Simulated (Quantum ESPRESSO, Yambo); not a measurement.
Related calculations, starting from Al2O3 (Corundum).

It takes space group R-3c (No. 167, trigonal). Conventional cell: a = 4.760 Å, b = 4.760 Å, c = 12.996 Å, α = 90.00°, β = 90.00°, γ = 120.00°. Nearest to Al lie 6 O at 1.85 to 1.97 Å. Nearest to O lie 4 Al at 1.85 to 1.97 Å. Farther neighbours and most contacts between anions are not listed.

```
Al O
1.0
     2.38025    1.37424    4.33187
    -2.38025    1.37424    4.33187
     0.00000   -2.74848    4.33187
Al O
4 6
Direct
  0.35216 0.35216 0.35216
  0.14784 0.14784 0.14784
  0.64784 0.64784 0.64784
  0.85216 0.85216 0.85216
  0.55668 0.94332 0.25000
  0.25000 0.55668 0.94332
  0.94332 0.25000 0.55668
  0.44332 0.05668 0.75000
  0.75000 0.44332 0.05668
  0.05668 0.75000 0.44332
```

The cell and positions come from the Crystallography Open Database and are kept as given unless a step says otherwise.

G0W0 on PBE (4×4×4 mesh, Godby-Needs plasmon pole) with the screening cutoff raised and the other setting held. Program: Yambo 5.3.0.

```csv
run,1000 × cutoff^(−3/2) (eV^(−3/2)),G0W0 gap (eV)
"113 bands, screening to 258.5 eV",0.2406,8.487
"113 bands, screening to 163.3 eV",0.4792,8.467
"113 bands, screening to 81.6 eV",1.357,8.316
"113 bands, screening to 54.4 eV",2.492,8.303
```

Fit the values against 1000 × cutoff^(−3/2) by a straight line and predict the withheld run, 113 bands, screening to 204.1 eV (1000 × cutoff^(−3/2) = 0.343). How good is the prediction?

Least squares: the means are x = 1.142 and y = 8.394 eV; Σ(x − x̄)(y − ȳ) = -0.2716 and Σ(x − x̄)² = 3.121, so the slope is -0.087.

G0W0: 8.493 −0.0870 x eV, with an r.m.s. residual of 0.034 eV. It predicts 8.463 eV; the run gave 8.478 eV, a miss of +0.015 eV, 8 % of the range of the series. The form holds roughly.

With all rows in place the slope between neighbours lies between -0.1724 and -0.01117, so the series is no line and its intercept is not to be trusted; the two rows nearest to it give 8.509 eV.

Bands and cutoff are coupled, so one setting never gives the basis limit.

Limits: not at the basis limit.

Measured cost of this study's runs, whether or not they are used above (PBE, Al2O3, 10 atoms, cutoff 72 Ry), on shared hosts:

| program | run | k-mesh | bands | hardware | wall time |
| --- | --- | --- | --- | --- | --- |
| Quantum ESPRESSO's pw.x | SCF | 6×6×6 | – | 8 MPI ranks of Arm Neoverse V2 | 31 s |
| Quantum ESPRESSO's pw.x | states at fixed density | 4×4×4 | 378 | 8 MPI ranks of Arm Neoverse V2 | 1.7 min |

Each time is that of one step. Some steps read the files of earlier runs, which need not all be listed here.

[Paths, hosts, dates, memory and timing lines, banners, echoed tables and standing remarks are left out of the program output.]

[Logs are printed without paths, hosts, clocks, repeated set-up lines and the standing remarks that a program may print on its own settings, such as how far it seeks lower states.]

[Runs of the session that timed out or met a known fault of the program may be left out.]

[Hosts, paths, dates, database ids (printed as entryN), source tags and the programs' standing remarks are cut or masked in the printed files.]

[This study's Quantum ESPRESSO runs used version 7.5.]
